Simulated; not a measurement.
# Collinear magnetic orders of ZrCrF6

Aim: find out whether ZrCrF6 carries moments, and which collinear order costs least.

Method: PBEsol with U = 2.8 eV on Cr d; plane-wave spin-polarised DFT, collinear, default PAW files, self-consistent single point.

Report form: the programs' logs are mostly left out.

In doubt: couplings from runs with rigid moments are approximate, which bears on exchange couplings and what follows from them.

## (1) Set-up

The structure is cubic, space group Fm-3m (No. 225). The conventional cell has a = 8.318 Å, b = 8.318 Å, c = 8.318 Å, α = 90.00°, β = 90.00°, γ = 90.00°. Zr has 6 F at 2.04 Å nearest. Nearest to Cr lie 6 F at 2.12 Å. F has 1 Zr at 2.04 Å and 1 Cr at 2.12 Å nearest. Farther neighbours and most contacts between anions are not listed.

## (2) Start 1: ferro +

A self-consistent run from these starting moments shows which magnetic state they lead to.

All moments start parallel, the simplest order.

The input, input.yaml:

```yaml
crystal:
  lattice:
    - [0.0, 4.158821, 4.158821]
    - [4.158821, 0.0, 4.158821]
    - [4.158821, 4.158821, 0.0]
  atoms:
    - { symbol: Zr, position: [0.5, 0.5, 0.5] }
    - { symbol: Cr, position: [0.0, 0.0, 0.0], spin: 3.0 }
    - { symbol: F, position: [0.745651, 0.254349, 0.745651] }
    - { symbol: F, position: [0.254349, 0.254349, 0.745651] }
    - { symbol: F, position: [0.254349, 0.745651, 0.254349] }
    - { symbol: F, position: [0.254349, 0.745651, 0.745651] }
    - { symbol: F, position: [0.745651, 0.254349, 0.254349] }
    - { symbol: F, position: [0.745651, 0.745651, 0.254349] }
magnetization:
  spin_polarized: true
kpoints:
  mp_grid: { grid: [6, 6, 6] }
hamiltonian:
  xc: pbesol
  hubbard:
    sites: [{ species: Cr, l: d, u_eff: 2.8 }]
    projectors: ortho-atomic
scf:
  occupations: { method: fermi_dirac, width: 0.1 }
checkpoint:
  write: ground.run
  compress: false
  write_wavefunctions: false
  write_every: 100000
output:
  write_density: true
  write_potential: true
  elf: true
  volumetric_format: npy
```

Launch:

```console
dft run input.yaml --threads 4 --pin off --max-ram 8192MiB --backend cpu --events-out ev --progress --plain --runs-dir out
```

Elapsed: 99 s, on 4 threads of Arm Neoverse V1, shared host; peak memory 1.6 GiB.

Site moment by atom:

| atom | site moment (μB) |
| --- | --- |
| Zr1 | 0.02 |
| Cr2 | 3.25 |
| F3 | -0.01 |
| F4 | 0.01 |
| F5 | -0.01 |
| F6 | 0.01 |
| F7 | 0.01 |
| F8 | 0.01 |

The run ends ferromagnetic, with moments up to 3.25 μB.

Spin density in the ac plane of the conventional cell at fractional y = 0.000, with atoms of Zr and Cr and F within 0.2 Å of it.

Ten even steps from '_' (0.0 e/Å³) to '@' (5.0 e/Å³), each cell a mean:
```
##--______________________________________..++
..__________________________________________..
______________________________________________
______________________________________________
______________________________________________
______________________________________________
______________________________________________
______________________________________________
______________________________________________
______________________....____________________
____________________--##++..__________________
____________________==@@##..__________________
____________________..==--____________________
______________________________________________
______________________________________________
______________________________________________
______________________________________________
______________________________________________
______________________________________________
______________________________________________
______________________________________________
==..________________________________________--
@@==______________________________________..##
```
Columns run along a (8.3 Å), rows up along c (8.3 Å), edges of the conventional cell, whose origin can differ from the input's. Atoms in or near the plane, at fractional coordinates: Zr at (0.50, 0.00), Zr at (0.00, 0.50), Cr at (0.00, 0.00), Cr at (0.50, 0.50), F at (0.00, 0.25), F at (0.50, 0.75), F at (0.75, 0.00), F at (0.25, 0.50), F at (0.25, 0.00), F at (0.75, 0.50), F at (0.50, 0.25), F at (0.00, 0.75).

Valence density in the ac plane of the conventional cell at fractional y = 0.000, with atoms of Zr and Cr and F within 0.2 Å of it. It is the smooth field of the valence electrons, not physical close to the nuclei.

Ten steps, logarithmic in the rise over the least value, from '_' (0 e/Å³) to '@' (19 e/Å³), each cell a mean:
```
@@##--::++##%%++--==******++--==##%%**--::++%%
**==::..--==++--::::==++++--::::==++--::..--++
::....__........__..::----::..........____..::
--::..____________..--====::..____________::--
##++::____________::**####==..__________..--**
%%**--____________--##@@%%++..__________..++%%
##++::____________::++##**--..__________..==##
==--..____________..::==--::____________..::==
--::..__........__....::::..____..........::--
++==::::--====::..::==**++--..::--++==::::--++
****==--++%%##++::--##@@%%++::--**%%##==--++**
****==--**%%%%++::==%%@@@@**::==##@@##==--++**
**++--::==****==::::**%%##==..::++##**--::==**
==--....::----......::==--::....::--::....::==
--::..____________..::::::..______________::--
**==::____________..==++++::..__________..--++
%%**--____________--**%%##==..__________..++%%
%%**--____________--**%%%%==..__________..==##
++==..____________::==**++--..__________..--++
::::..____________..::----::______________..::
==::......----::....--====::....::--::....::--
%%**::::==****==::--++****==::--++**++::..==##
@@%%==::++%%%%**--==******++--==##%%##--::**@@
```
Columns run along a (8.3 Å), rows up along c (8.3 Å), edges of the conventional cell, whose origin can differ from the input's. Atoms in or near the plane, at fractional coordinates: Zr at (0.50, 0.00), Zr at (0.00, 0.50), Cr at (0.00, 0.00), Cr at (0.50, 0.50), F at (0.00, 0.25), F at (0.50, 0.75), F at (0.75, 0.00), F at (0.25, 0.50), F at (0.25, 0.00), F at (0.75, 0.50), F at (0.50, 0.25), F at (0.00, 0.75).

ELF in the ac plane of the conventional cell at fractional y = 0.000, with atoms of Zr and Cr and F within 0.2 Å of it. It is the smooth field of the valence electrons, not physical close to the nuclei.

Ten even steps from '0' (0.00) to '9' (0.91), each cell a mean:
```
97238778358567368785148
53126887236775158873124
11002553012331024541011
65200110035664101100135
88620000268788400000478
68730000378678510001587
78620000268887400001488
66300110025654100100256
32003552001111014541013
76227886113542147884157
58538787227984158786376
27548678337995168676375
78437887225773158885268
54115774102321026763135
43101331012321002320023
77510000147876200000378
68730000378788510001587
78730000378678510001587
87410000157887300000268
32101331013432002320023
21014775114552036762012
75127887348786268885137
97238767457257367686159
```
Columns run along a (8.3 Å), rows up along c (8.3 Å), edges of the conventional cell, whose origin can differ from the input's. Atoms in or near the plane, at fractional coordinates: Zr at (0.50, 0.00), Zr at (0.00, 0.50), Cr at (0.00, 0.00), Cr at (0.50, 0.50), F at (0.00, 0.25), F at (0.50, 0.75), F at (0.75, 0.00), F at (0.25, 0.50), F at (0.25, 0.00), F at (0.75, 0.50), F at (0.50, 0.25), F at (0.00, 0.75).

## (3) Start 2: antiferro q=(0,1/2,1/2) +−

Wavevectors q are in fractions of the reciprocal vectors of the first cell as typed.

Now an order with opposed moments, at the same cutoff and smearing.

The shells start from the occupation matrices of the lowest run so far, in the hope that the orders share one orbital state.

This order needs a doubled cell of 16 atoms.

The input, input.yaml:

```yaml
crystal:
  lattice:
    - [0.0, 4.158821, 4.158821]
    - [8.317642, 0.0, 8.317642]
    - [8.317642, 4.158821, 4.158821]
  atoms:
    - { symbol: Zr, position: [0.5, 0.0, 0.5] }
    - { symbol: Zr, position: [0.5, 0.5, 0.5] }
    - { symbol: Cr, position: [0.0, 0.0, 0.0], spin: 3.0 }
    - { symbol: Cr, position: [0.0, 0.5, 0.0], spin: -3.0 }
    - { symbol: F, position: [0.745651, 0.754349, 0.745651] }
    - { symbol: F, position: [0.745651, 0.254349, 0.745651] }
    - { symbol: F, position: [0.254349, 0.754349, 0.745651] }
    - { symbol: F, position: [0.254349, 0.254349, 0.745651] }
    - { symbol: F, position: [0.254349, 0.245651, 0.254349] }
    - { symbol: F, position: [0.254349, 0.745651, 0.254349] }
    - { symbol: F, position: [0.254349, 0.0, 0.745651] }
    - { symbol: F, position: [0.254349, 0.5, 0.745651] }
    - { symbol: F, position: [0.745651, 0.0, 0.254349] }
    - { symbol: F, position: [0.745651, 0.5, 0.254349] }
    - { symbol: F, position: [0.745651, 0.245651, 0.254349] }
    - { symbol: F, position: [0.745651, 0.745651, 0.254349] }
magnetization:
  spin_polarized: true
kpoints:
  mp_grid: { grid: [6, 3, 6] }
hamiltonian:
  xc: pbesol
  hubbard:
    occupation_matrices:
      a1_more:
        matrix:
          - [0.7636, 0.0, 0.0, -0.3641, 0.0]
          - [0.0, 0.9846, 0.0, 0.0, 0.0]
          - [0.0, 0.0, 0.9838, 0.0, 0.0]
          - [-0.3641, 0.0, 0.0, 0.3432, 0.0]
          - [0.0, 0.0, 0.0, 0.0, 0.9838]
      a1_less:
        matrix:
          - [0.0854, 0.0, 0.0, 0.0056, 0.0]
          - [0.0, 0.0308, 0.0, 0.0, 0.0]
          - [0.0, 0.0, 0.032, 0.0, 0.0]
          - [0.0056, 0.0, 0.0, 0.0918, 0.0]
          - [0.0, 0.0, 0.0, 0.0, 0.032]
    sites:
      - { site: 2, l: d, u_eff: 2.8, starting_ns: [{ spin: up, occupation_matrix: a1_more }, { spin: down, occupation_matrix: a1_less }] }
      - { site: 3, l: d, u_eff: 2.8, starting_ns: [{ spin: up, occupation_matrix: a1_less }, { spin: down, occupation_matrix: a1_more }] }
    projectors: ortho-atomic
scf:
  occupations: { method: fermi_dirac, width: 0.1 }
  lower_state_search: "off"
checkpoint:
  write: ground.run
  compress: false
  write_wavefunctions: false
  write_every: 100000
```

It took 17 s on 4 threads; peak memory 1.5 GiB.

Site moment by atom:

| atom | site moment (μB) |
| --- | --- |
| Zr1 | 0.00 |
| Zr2 | 0.00 |
| Cr3 | 3.24 |
| Cr4 | -3.24 |
| F5 | 0.01 |
| F6 | -0.01 |
| F7 | -0.01 |
| F8 | 0.01 |
| F9 | 0.01 |
| F10 | -0.01 |
| F11 | 0.01 |
| F12 | -0.01 |
| F13 | 0.01 |
| F14 | -0.01 |
| F15 | -0.01 |
| F16 | 0.01 |

The run ends antiferromagnetic, with moments up to 3.24 μB, 0.0846 meV an atom below the first run in free energy.

## (4) Run 3 (antiferro q=(0,0,1/2) +−)

To compare like with like, the orbital state of the lowest run so far is carried over.

This order needs a doubled cell of 16 atoms.

This run holds the same structure in another cell (b 11.763 → 5.881 Å, c 10.187 → 11.763 Å, α 30.0 → 60.0°, β 54.7 → 60.0°).

The input, input.yaml:

```yaml
crystal:
  lattice:
    - [0.0, 4.158821, 4.158821]
    - [4.158821, 0.0, 4.158821]
    - [8.317642, 8.317642, 0.0]
  atoms:
    - { symbol: Zr, position: [0.5, 0.5, 0.25] }
    - { symbol: Zr, position: [0.5, 0.5, 0.75] }
    - { symbol: Cr, position: [0.0, 0.0, 0.0], spin: 3.0 }
    - { symbol: Cr, position: [0.0, 0.0, 0.5], spin: -3.0 }
    - { symbol: F, position: [0.745651, 0.254349, 0.3728255] }
    - { symbol: F, position: [0.745651, 0.254349, 0.8728255] }
    - { symbol: F, position: [0.254349, 0.254349, 0.3728255] }
    - { symbol: F, position: [0.254349, 0.254349, 0.8728255] }
    - { symbol: F, position: [0.254349, 0.745651, 0.1271745] }
    - { symbol: F, position: [0.254349, 0.745651, 0.6271745] }
    - { symbol: F, position: [0.254349, 0.745651, 0.3728255] }
    - { symbol: F, position: [0.254349, 0.745651, 0.8728255] }
    - { symbol: F, position: [0.745651, 0.254349, 0.1271745] }
    - { symbol: F, position: [0.745651, 0.254349, 0.6271745] }
    - { symbol: F, position: [0.745651, 0.745651, 0.1271745] }
    - { symbol: F, position: [0.745651, 0.745651, 0.6271745] }
magnetization:
  spin_polarized: true
kpoints:
  mp_grid: { grid: [6, 6, 3] }
hamiltonian:
  xc: pbesol
  hubbard:
    occupation_matrices:
      a1_more:
        matrix:
          - [0.7635, 0.0, 0.0, -0.3643, 0.0]
          - [0.0, 0.9844, 0.0, 0.0, 0.0]
          - [0.0, 0.0, 0.9839, 0.0, 0.0]
          - [-0.3643, 0.0, 0.0, 0.3432, 0.0]
          - [0.0, 0.0, 0.0, 0.0, 0.9837]
      a1_less:
        matrix:
          - [0.0855, 0.0, 0.0, 0.0056, 0.0]
          - [0.0, 0.0309, 0.0, 0.0, 0.0]
          - [0.0, 0.0, 0.032, 0.0, 0.0]
          - [0.0056, 0.0, 0.0, 0.0919, 0.0]
          - [0.0, 0.0, 0.0, 0.0, 0.0321]
    sites:
      - { site: 2, l: d, u_eff: 2.8, starting_ns: [{ spin: up, occupation_matrix: a1_more }, { spin: down, occupation_matrix: a1_less }] }
      - { site: 3, l: d, u_eff: 2.8, starting_ns: [{ spin: up, occupation_matrix: a1_less }, { spin: down, occupation_matrix: a1_more }] }
    projectors: ortho-atomic
scf:
  occupations: { method: fermi_dirac, width: 0.1 }
  lower_state_search: "off"
checkpoint:
  write: ground.run
  compress: false
  write_wavefunctions: false
  write_every: 100000
```

Run time: 33 s. Hardware: 4 threads; peak memory 2.3 GiB.

Site moment by atom:

| atom | site moment (μB) |
| --- | --- |
| Zr1 | 0.00 |
| Zr2 | 0.00 |
| Cr3 | 3.24 |
| Cr4 | -3.24 |
| F5 | 0.01 |
| F6 | -0.01 |
| F7 | -0.01 |
| F8 | 0.01 |
| F9 | -0.01 |
| F10 | 0.01 |
| F11 | -0.01 |
| F12 | 0.01 |
| F13 | 0.01 |
| F14 | -0.01 |
| F15 | 0.01 |
| F16 | -0.01 |

The run ends antiferromagnetic, with moments up to 3.24 μB.

## (5) Start 4: ferro +

The same order again, its shells started from the orbital state of the lowest run.

The input, input.yaml:

```yaml
crystal:
  lattice:
    - [0.0, 4.158821, 4.158821]
    - [4.158821, 0.0, 4.158821]
    - [4.158821, 4.158821, 0.0]
  atoms:
    - { symbol: Zr, position: [0.5, 0.5, 0.5] }
    - { symbol: Cr, position: [0.0, 0.0, 0.0], spin: 3.0 }
    - { symbol: F, position: [0.745651, 0.254349, 0.745651] }
    - { symbol: F, position: [0.254349, 0.254349, 0.745651] }
    - { symbol: F, position: [0.254349, 0.745651, 0.254349] }
    - { symbol: F, position: [0.254349, 0.745651, 0.745651] }
    - { symbol: F, position: [0.745651, 0.254349, 0.254349] }
    - { symbol: F, position: [0.745651, 0.745651, 0.254349] }
magnetization:
  spin_polarized: true
kpoints:
  mp_grid: { grid: [6, 6, 6] }
hamiltonian:
  xc: pbesol
  hubbard:
    occupation_matrices:
      a1_more:
        matrix:
          - [0.7635, 0.0, 0.0, -0.3643, 0.0]
          - [0.0, 0.9844, 0.0, 0.0, 0.0]
          - [0.0, 0.0, 0.9839, 0.0, 0.0]
          - [-0.3643, 0.0, 0.0, 0.3432, 0.0]
          - [0.0, 0.0, 0.0, 0.0, 0.9837]
      a1_less:
        matrix:
          - [0.0855, 0.0, 0.0, 0.0056, 0.0]
          - [0.0, 0.0309, 0.0, 0.0, 0.0]
          - [0.0, 0.0, 0.032, 0.0, 0.0]
          - [0.0056, 0.0, 0.0, 0.0919, 0.0]
          - [0.0, 0.0, 0.0, 0.0, 0.0321]
    sites:
      - { site: 1, l: d, u_eff: 2.8, starting_ns: [{ spin: up, occupation_matrix: a1_more }, { spin: down, occupation_matrix: a1_less }] }
    projectors: ortho-atomic
scf:
  occupations: { method: fermi_dirac, width: 0.1 }
  lower_state_search: "off"
checkpoint:
  write: ground.run
  compress: false
  write_wavefunctions: false
  write_every: 100000
```

Run time: 13 s. Hardware: 4 threads; peak memory 0.77 GiB.

The run ends ferromagnetic, with moments up to 3.25 μB.

It ends on the same state as the earlier run of this order.

## (6) Energies of the orders

Lowest of the starts tried; no proof of the ground state. Ranking, by row:

| typed order | final state | order kept | energy over the lowest (meV an atom) | energy (meV a magnetic atom) | largest moment (μB) | net moment (μB a cell) | atoms |
| --- | --- | --- | --- | --- | --- | --- | --- |
| antiferro q=(0,1/2,1/2) +- | antiferromagnetic | yes | 0 | 0 | 3.245 | 0 | 16 |
| antiferro q=(0,0,1/2) +- | antiferromagnetic | yes | 0.052 | 0.414 | 3.244 | 0 | 16 |
| ferro + | ferromagnetic | yes | 0.085 | 0.677 | 3.245 | 4 | 8 |

## (7) Check by the couplings

Couplings from a run on the lowest state (rigid moments), the nearest shells, then any above a tenth of the largest J:

| pair | distance (Å) | mean J (meV) | range within the shell (meV) |
| --- | --- | --- | --- |
| Cr–Cr | 5.88 | -0.0659 | 0.066 |
| Cr–Cr | 8.32 | -0.0143 | 0.033 |

With E = −Σ J e·e over ordered pairs, summed pair by pair out to 10.19 Å, the orders cost (meV a magnetic atom):

| typed order | self-consistent | from the couplings |
| --- | --- | --- |
| antiferro q=(0,1/2,1/2) +- | 0.0 | 0.0 |
| antiferro q=(0,0,1/2) +- | 0.4 | 0.3 |
| ferro + | 0.7 | 1.2 |

## (8) Results

```yaml
lowest_state_found: antiferromagnetic (typed antiferro q=(0,1/2,1/2) +−)
largest_site_moment_in_that_state: 3.24 μB
net_moment_a_cell_in_that_state: 0 μB
next_state: antiferromagnetic, 0.414 meV a magnetic atom higher
```

What this shows: Of the runs that finished, the antiferromagnetic state from the start «antiferro q=(0,1/2,1/2) +−» lies lowest, with moments up to 3.24 μB, 0.41 meV a magnetic atom below the next, another antiferromagnetic state. The two lowest states lie so close that the mesh, the functional or spin–orbit coupling could swap them. The moments on Cr change by no more than 1 % between the orders, so they keep their size. A coupling run on the lowest state with moments reads a negative rotation (-0.22 meV a cell at q = (0.33, 0.00, 0.33) of its cell, a point of a coarse mesh), so another order, collinear or not, may lie lower; for orders in the ranking the self-consistent energies outweigh this reading. The couplings rank the orders as the self-consistent runs do; the largest miss is 0.547 meV, on an order at 0.677 meV. These are free energies at a smearing of 0.1 eV; extrapolated to zero width the step to the next state is 0.320 meV a magnetic atom.

To bear in mind: Only 3 distinct end states were reached, which is no proof of the ground state: further patterns and wavevectors are not in the ranking. The cell is a computed entry of a database, at its computed volume; whether it is the phase that this substance takes at low temperature was not checked, so the results belong to this structure alone. The program's own search for lower states was off in the run that this rests on.

[Logs and program files are shortened in this print: banners, set-up blocks, solver, clock and traceback lines can be left out without a mark of their own.]

[Logs are printed without paths, hosts, clocks, repeated set-up lines and the standing remarks that a program may print on its own settings, such as how far it seeks lower states.]

[Hosts, paths, dates, database ids (printed as entryN), source tags and the programs' standing remarks are cut or masked in the printed files.]

[Where a cell is said to come from a database of computed structures, the database is the Materials Project.]
